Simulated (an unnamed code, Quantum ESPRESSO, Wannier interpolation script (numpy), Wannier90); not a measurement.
**FeCo: Hall response at cheaper and tighter settings**

Aim: repeat the whole chain for FeCo with tighter settings, and see what each step buys.

Method: PBE, plane waves, spinors with spin–orbit coupling; Wannier interpolation on the unnamed code's states.

Report form: the programs' logs are mostly left out.

### Step 1. Set-up

The structure is cubic, space group Pm-3m (No. 221). The conventional cell has a = 2.857 Å, b = 2.857 Å, c = 2.857 Å, α = 90.00°, β = 90.00°, γ = 90.00°. Nearest to Fe lie 8 Co at 2.47 Å. Nearest to Co lie 8 Fe at 2.47 Å. Farther neighbours are not listed.

As a file:

```cif
data_structure
_symmetry_space_group_name_H-M 'Pm-3m'
_symmetry_Int_Tables_number 221
_cell_length_a 2.8570
_cell_length_b 2.8570
_cell_length_c 2.8570
_cell_angle_alpha 90.000
_cell_angle_beta 90.000
_cell_angle_gamma 90.000
_cell_volume 23.32
loop_
_atom_site_label
_atom_site_type_symbol
_atom_site_symmetry_multiplicity
_atom_site_Wyckoff_symbol
_atom_site_fract_x
_atom_site_fract_y
_atom_site_fract_z
_atom_site_occupancy
Fe1 Fe 1 b 0.50000 0.50000 0.50000 1
Co1 Co 1 a 0.00000 0.00000 0.00000 1
```

The cell is taken from the Crystallography Open Database. 

### Step 2. The state with spin–orbit coupling, the unnamed code

Anomalous and spin Hall currents need spin–orbit coupling here, so the states are spinors from the start. The run fixes the density and the energy scale for the windows of the Wannier step. With the coupling on, the direction of the moments lowers the symmetry and decides which components may be finite. A path through the zone is solved too, as a test for the model.

Starting order: parallel moments, majority spin along (0.00, 0.00, 1.00).

input.yaml

```yaml
crystal:
  lattice:
    - [2.857, 0.0, 0.0]
    - [0.0, 2.857, 0.0]
    - [0.0, 0.0, 2.857]
  atoms:
    - { symbol: Fe, position: [0.5, 0.5, 0.5], spin: 2.8, spin_axis: [0.0, 0.0, 1.0] }
    - { symbol: Co, position: [0.0, 0.0, 0.0], spin: 1.8, spin_axis: [0.0, 0.0, 1.0] }
kpoints:
  mp_grid: { grid: [6, 6, 6] }
  band_path:
    path:
      - [0.0, 0.0, 0.0]
      - [0.0, 0.5, 0.0]
      - [0.5, 0.5, 0.0]
      - [0.0, 0.0, 0.0]
      - [0.5, 0.5, 0.5]
      - [0.0, 0.5, 0.0]
    npoints: 15
scf:
  occupations: { method: fermi_dirac, width: 0.05 }
  n_extra_bands: 21
  max_iter: 120
hamiltonian:
  xc: pbe
  pseudopotentials: { kind: nc_fr }
magnetization:
  noncollinear: true
  spin_orbit: true
basis:
  ecutwfc: 910.0
output:
  write_bands: true
  eigenvalues: true
checkpoint:
  write: ck
```

The run is started by

```sh
dft run input.yaml --threads 4 --pin off --max-ram 8192MiB --backend cpu --events-out ev --progress --plain --runs-dir out
```

It took 52 s on 4 threads of Arm Neoverse N1, shared host; peak memory 0.56 GiB; 3.4 min of CPU time.

Read from the output:

```
Fermi energy  : 18.24 eV
magnetization : 4.785 μB
```

The run ends ferromagnetic, in the typed pattern.

The cutoff lies under the one recommended for these potentials, to save time; total energies need not be converged at it.

### Step 3. Overlaps and projections

Hall sums need up to millions of k-points, far too many to solve directly. Wannier functions carry the Hamiltonian from a coarse mesh to any point. States in the frozen window are kept exactly on the mesh, and the wide outer window gives the s and p orbitals states to project on.

Trial orbitals: Fe 4s, Fe 4p, Fe 3d, Co 4s, Co 4p and Co 3d (36 spinor functions). The windows are counted from the Fermi energy of the run before: outer to 48.0 eV above it, frozen to 2.0 eV.

input.yaml, the sections that differ from step 2:

```yaml
kpoints:
  mp_grid: { grid: [6, 6, 6] }
checkpoint:
  read: ck
  post_process_only: true
output:
  wannier:
    kmesh: [4, 4, 4]
    projections:
      - { species: Fe, l: s, shell: 4 }
      - { species: Fe, l: p, shell: 4 }
      - { species: Fe, l: d, shell: 3 }
      - { species: Co, l: s, shell: 4 }
      - { species: Co, l: p, shell: 4 }
      - { species: Co, l: d, shell: 3 }
    seedname: w
    disentanglement:
      window: [9.13, 66.24]
      frozen_window: [9.13, 20.24]
      conv_tol: 1.0e-07
      mix: 0.5
    minimise: true
    conv_tol: 1.0e-05
    max_iter: 1500
    write_tb: true
    ahc: { kmesh: [16, 16, 16], sigma_tolerance_s_per_cm: 10.0 }
# crystal, scf, hamiltonian, magnetization, basis: as in step 2
```

Run time: 2.3 min. Hardware: 4 threads; peak memory 0.76 GiB.

Numbers from this step:

| Item | Value |
| --- | --- |
| gauge-invariant spread | 19.59 Å² |
| total spread | 24.32 Å² |
| line searches of the spread | 34 |
| subspace iterations | 60 |
| mean miss of frozen states between mesh points | 0.005644 eV |

The run warns that some states missed the solver's threshold; the test on the path below shows whether that reached the model.

### Step 4. Interpolation on dense meshes

The Berry curvature peaks sharply where spin–orbit coupling splits states near the Fermi energy, so the sum is repeated on finer meshes, and a temperature smooths the occupation step.

A script picks the subspace from the projections, lowers the spread by a short descent, and takes spin and orbital operators from the orthonormalised projections. Pairs of states closer than 0.02 eV are damped in the spin and orbital sums (the key broadening serves the optics alone). Meshes are rounded to multiples of the Wannier mesh, and the results are averaged over the point group, which imposes its zeros and equalities. The tops of the windows are set anew from the energies on the Wannier mesh. The key l_leaves_out drops the listed p shells from the orbital operator. Vectors are given as (σ_yz, σ_zx, σ_xy). The axis is that of the majority spin, which the programs print as a positive magnetization (up less down electrons); the magnetic moment of electrons points against their spin, so papers that count along it give the other sign.

berry.in

```
seed = w
model = projections
fermi_energy = 18.24148
temperature = 300
threads = 4
electrons = 17
moments = 0.000 0.000 2.864  0.000 -0.000 1.872
meshes = 28 28 28  60 60 60  88 88 88
reduce_mesh = true
outer_window = 9.13 66.18
frozen_window = 9.13 20.24
subspace_iterations = 15
spread_steps = 150
start = atomic
l_leaves_out = 2 5  # p shells of the metals
broadening = 0.2
plane = -0.0 -0.5 -0.5  0 1 0  0 0 1
plane_points = 61
node_window = 0.2
node_mesh = 14
tight_binding_limit = true
bands_file = bands.tsv
path = 0 0 0  0 0.5 0  0.5 0.5 0  0 0 0  0.5 0.5 0.5  0 0.5 0
check_window = 1.5
```

The run is started by

```sh
python berry.py berry.in
```

Run time: 3.5 min. Hardware: 4 threads; peak memory 0.34 GiB; 13 min of CPU time.

Counting electrons on the dense mesh moves the Fermi energy by +138 meV from the typed one; the mesh and smearing of the self-consistent run and the miss of the model all enter. All sums of the script use the moved value.

The model follows the run's bands within 1.5 eV of the Fermi energy to 21 meV r.m.s. and 234 meV at worst, inside the 50 and 400 meV that were set as limits.

On the meshes from coarse to fine the Hall conductivity along the spin axis at 300 K reads -199, -119 and -79 S/cm. The last step changes it by about 51 %, so the sum is not converged.

On the meshes from coarse to fine the spin Hall component z:xy at 300 K reads -42, -59 and -49 (hbar/e) S/cm. The last step changes it by about 20 %, so the sum is not converged.

T = 300 K, mesh [88, 88, 88]. The anomalous Hall conductivity, xy by shift of the Fermi energy, zero at the neutral filling:

| shift of the Fermi energy (eV) | anomalous Hall conductivity, xy (S/cm) |
| --- | --- |
| -1.50 | 728 |
| -1.35 | -201 |
| -1.20 | -497 |
| -1.05 | -291 |
| -0.95 | -201 |
| -0.80 | -86.8 |
| -0.65 | -67 |
| -0.50 | -76.8 |
| -0.35 | -38.4 |
| -0.20 | 27.6 |
| -0.05 | -2.4 |
| 0.00 | -79.1 |
| 0.05 | -102 |
| 0.20 | 4.4 |
| 0.35 | -161 |
| 0.50 | -796 |
| 0.65 | -484 |
| 0.80 | 612 |
| 0.95 | 808 |
| 1.05 | 530 |
| 1.20 | 139 |
| 1.35 | 208 |
| 1.50 | -239 |

T = 300 K, mesh [88, 88, 88]. Table of spin Hall conductivity, z:xy by shift of the Fermi energy, zero at the neutral filling:

```csv
shift of the Fermi energy (eV),"spin Hall conductivity, z:xy ((hbar/e) S/cm)"
-1.50,282
-1.35,209
-1.20,149
-1.05,149
-0.95,57.7
-0.80,7
-0.65,23.4
-0.50,17.5
-0.35,16.8
-0.20,-49
-0.05,-52.5
0.00,-49.3
0.05,-38.1
0.20,88.7
0.35,-38
0.50,97.4
0.65,57.7
0.80,309
0.95,425
1.05,248
1.20,49.8
1.35,183
1.50,298
```

### Step 5. SCF on spinors, the unnamed code

The chain is run anew with the cutoff, the self-consistent mesh, the Wannier mesh and the top of the frozen window raised together, so their effects aren't told apart.

Starting order: parallel moments, majority spin along (0.00, 0.00, 1.00).

input.yaml, the sections that differ from step 3:

```yaml
kpoints:
  mp_grid: { grid: [7, 7, 7] }
  band_path:
    path:
      - [0.0, 0.0, 0.0]
      - [0.0, 0.5, 0.0]
      - [0.5, 0.5, 0.0]
      - [0.0, 0.0, 0.0]
      - [0.5, 0.5, 0.5]
      - [0.0, 0.5, 0.0]
    npoints: 15
basis:
  ecutwfc: 1040.0
output:
  write_bands: true
  eigenvalues: true
checkpoint:
  write: ck
# crystal, scf, hamiltonian, magnetization: as in step 3
```

The run is started by

```sh
dft run input.yaml --threads 4 --pin off --max-ram 8192MiB --backend cpu --events-out ev --progress --plain --runs-dir out
```

Run time: 48 s. Hardware: 4 threads; peak memory 0.63 GiB; 3.1 min of CPU time.

This step gave:

```
Fermi energy  : 18.41 eV
magnetization : 4.552 μB
```

The run ends ferromagnetic, in the typed pattern.

Against the run before, the free energy moves by -683 meV an atom.

### Step 6. Wannier functions

The Wannier step is made anew for this run.

Trial orbitals: Fe 4s, Fe 4p, Fe 3d, Co 4s, Co 4p and Co 3d (36 spinor functions). The windows are counted from the Fermi energy of the run before: outer to 48.0 eV above it, frozen to 3.0 eV.

input.yaml, the sections that differ from step 5:

```yaml
kpoints:
  mp_grid: { grid: [7, 7, 7] }
checkpoint:
  read: ck
  post_process_only: true
output:
  wannier:
    kmesh: [5, 5, 5]
    projections:
      - { species: Fe, l: s, shell: 4 }
      - { species: Fe, l: p, shell: 4 }
      - { species: Fe, l: d, shell: 3 }
      - { species: Co, l: s, shell: 4 }
      - { species: Co, l: p, shell: 4 }
      - { species: Co, l: d, shell: 3 }
    seedname: w
    disentanglement:
      window: [9.17, 66.41]
      frozen_window: [9.17, 21.41]
      conv_tol: 1.0e-07
      mix: 1.0
    minimise: true
    conv_tol: 1.0e-05
    max_iter: 1500
    write_tb: true
    ahc: { kmesh: [15, 15, 15], sigma_tolerance_s_per_cm: 50.0 }
# crystal, scf, hamiltonian, magnetization, basis: as in step 5
```

Wall time 2.4 min (4 threads); peak memory 1.4 GiB.

This step gave:

```
gauge-invariant spread                         : 20.05 Å²
total spread                                   : 24.80 Å²
line searches of the spread                    : 30
subspace iterations                            : 45
mean miss of frozen states between mesh points : 0.004687 eV
```

The run warns that some states missed the solver's threshold; the test on the path below shows whether that reached the model.

### Step 7. Sums over the zone

The script again builds its own model from the overlaps and sums it.

berry.in

```
seed = w
model = projections
fermi_energy = 18.41393
temperature = 300
threads = 4
electrons = 17
moments = 0.000 0.000 2.747  0.000 -0.000 1.787
meshes = 25 25 25  60 60 60  90 90 90
reduce_mesh = true
outer_window = 9.17 66.16
frozen_window = 9.17 21.41
subspace_iterations = 15
spread_steps = 150
start = atomic
broadening = 0.1
plane = -0.5 -0.5 -0.0  1 0 0  0 1 0
plane_points = 61
node_window = 0.2
node_mesh = 14
tight_binding_limit = true
bands_file = bands.tsv
path = 0 0 0  0 0.5 0  0.5 0.5 0  0 0 0  0.5 0.5 0.5  0 0.5 0
check_window = 1.5
```

The run is started by

```sh
python berry.py berry.in
```

Wall time 4.7 min (4 threads); peak memory 0.58 GiB; 16 min of CPU time.

The model follows the run's bands within 1.5 eV of the Fermi energy to 5.4 meV r.m.s. and 39 meV at worst, inside the 50 and 400 meV that were set as limits.

On the meshes from coarse to fine the Hall conductivity along the spin axis at 300 K reads -289, -263 and -269 S/cm. The last step changes it by about 2 %, so at the Fermi energy the sum has settled for this model.

On the meshes from coarse to fine the spin Hall component z:xy at 300 K reads 7, -7 and -6 (hbar/e) S/cm. The value is small, and the last step changes it by about 1.

### Step 8. Self-consistent run, the unnamed code

Starting order: parallel moments, majority spin along (0.00, 0.00, 1.00).

input.yaml, the sections that differ from step 6:

```yaml
kpoints:
  mp_grid: { grid: [9, 9, 9] }
  band_path:
    path:
      - [0.0, 0.0, 0.0]
      - [0.0, 0.5, 0.0]
      - [0.5, 0.5, 0.0]
      - [0.0, 0.0, 0.0]
      - [0.5, 0.5, 0.5]
      - [0.0, 0.5, 0.0]
    npoints: 15
basis:
  ecutwfc: 1310.0
output:
  write_bands: true
  eigenvalues: true
checkpoint:
  write: ck
# crystal, scf, hamiltonian, magnetization: as in step 6
```

The run is started by

```sh
dft run input.yaml --threads 4 --pin off --max-ram 8192MiB --backend cpu --events-out ev --progress --plain --runs-dir out
```

The job ended after 1.9 min (4 threads; peak memory 0.99 GiB; 7.6 min of CPU time).

This step gave:

```
Fermi energy  : 18.40 eV
magnetization : 4.606 μB
```

The run ends ferromagnetic, in the typed pattern.

Against the run before, the free energy moves by -83 meV an atom.

### Step 9. Wannier functions

Trial orbitals: Fe 4s, Fe 4p, Fe 3d, Co 4s, Co 4p and Co 3d (36 spinor functions). The windows are counted from the Fermi energy of the run before: outer to 48.0 eV above it, frozen to 4.0 eV.

input.yaml, the sections that differ from step 8:

```yaml
kpoints:
  mp_grid: { grid: [9, 9, 9] }
checkpoint:
  read: ck
  post_process_only: true
output:
  wannier:
    kmesh: [6, 6, 6]
    projections:
      - { species: Fe, l: s, shell: 4 }
      - { species: Fe, l: p, shell: 4 }
      - { species: Fe, l: d, shell: 3 }
      - { species: Co, l: s, shell: 4 }
      - { species: Co, l: p, shell: 4 }
      - { species: Co, l: d, shell: 3 }
    seedname: w
    disentanglement:
      window: [9.16, 66.4]
      frozen_window: [9.16, 22.4]
      conv_tol: 1.0e-07
      mix: 1.0
    minimise: true
    conv_tol: 1.0e-05
    max_iter: 1500
    write_tb: true
    ahc: { kmesh: [18, 18, 18], sigma_tolerance_s_per_cm: 10.0 }
# crystal, scf, hamiltonian, magnetization, basis: as in step 8
```

Run time: 6.3 min. Hardware: 4 threads; peak memory 2.9 GiB.

Read from the output:

```yaml
gauge_invariant_spread: 20.68 Å²
total_spread: 25.64 Å²
line_searches_of_the_spread: 36
subspace_iterations: 56
mean_miss_of_frozen_states_between_mesh_points: 0.003386 eV
```

The run warns that some states missed the solver's threshold; the test on the path below shows whether that reached the model.

### Step 10. Berry-phase sums

berry.in

```
seed = w
model = projections
fermi_energy = 18.40115
temperature = 300
threads = 4
electrons = 17
moments = 0.000 0.000 2.775  -0.000 -0.000 1.807
meshes = 30 30 30  60 60 60  90 90 90
reduce_mesh = true
outer_window = 9.16 66.24
frozen_window = 9.16 22.40
subspace_iterations = 15
spread_steps = 150
start = atomic
l_leaves_out = 2 5  # p shells of the metals
broadening = 0.1
plane = -0.5 -0.0 -0.5  1 0 0  0 0 1
plane_points = 61
node_window = 0.2
node_mesh = 14
tight_binding_limit = true
bands_file = bands.tsv
path = 0 0 0  0 0.5 0  0.5 0.5 0  0 0 0  0.5 0.5 0.5  0 0.5 0
check_window = 1.5
```

The run is started by

```sh
python berry.py berry.in
```

The job ended after 4.5 min (4 threads; peak memory 0.87 GiB).

The model follows the run's bands within 1.5 eV of the Fermi energy to 2.5 meV r.m.s. and 33 meV at worst, inside the 50 and 400 meV that were set as limits.

On the meshes from coarse to fine the Hall conductivity along the spin axis at 300 K reads -251, -270 and -272 S/cm. The last step changes it by under 1 %, so at the Fermi energy the sum has settled for this model.

On the meshes from coarse to fine the spin Hall component z:xy at 300 K reads -3, -13 and -9 (hbar/e) S/cm. The value is small, and the last step changes it by about 4.

(Part 1 of 2 ends here.)

[Logs and program files are shortened in this print: banners, set-up blocks, solver, clock and traceback lines can be left out without a mark of their own.]

[Logs are printed without paths, hosts, clocks, repeated set-up lines and the standing remarks that a program may print on its own settings, such as how far it seeks lower states.]

[Hosts, paths, dates, database ids (printed as entryN), source tags and the programs' standing remarks are cut or masked in the printed files.]

[Where a cell is said to come from a database of computed structures, the database is the Materials Project.]

[Lattice constants of own cells that a recipe calls measured were typed without a cited source.]

[This study's Quantum ESPRESSO runs used version 7.5.]
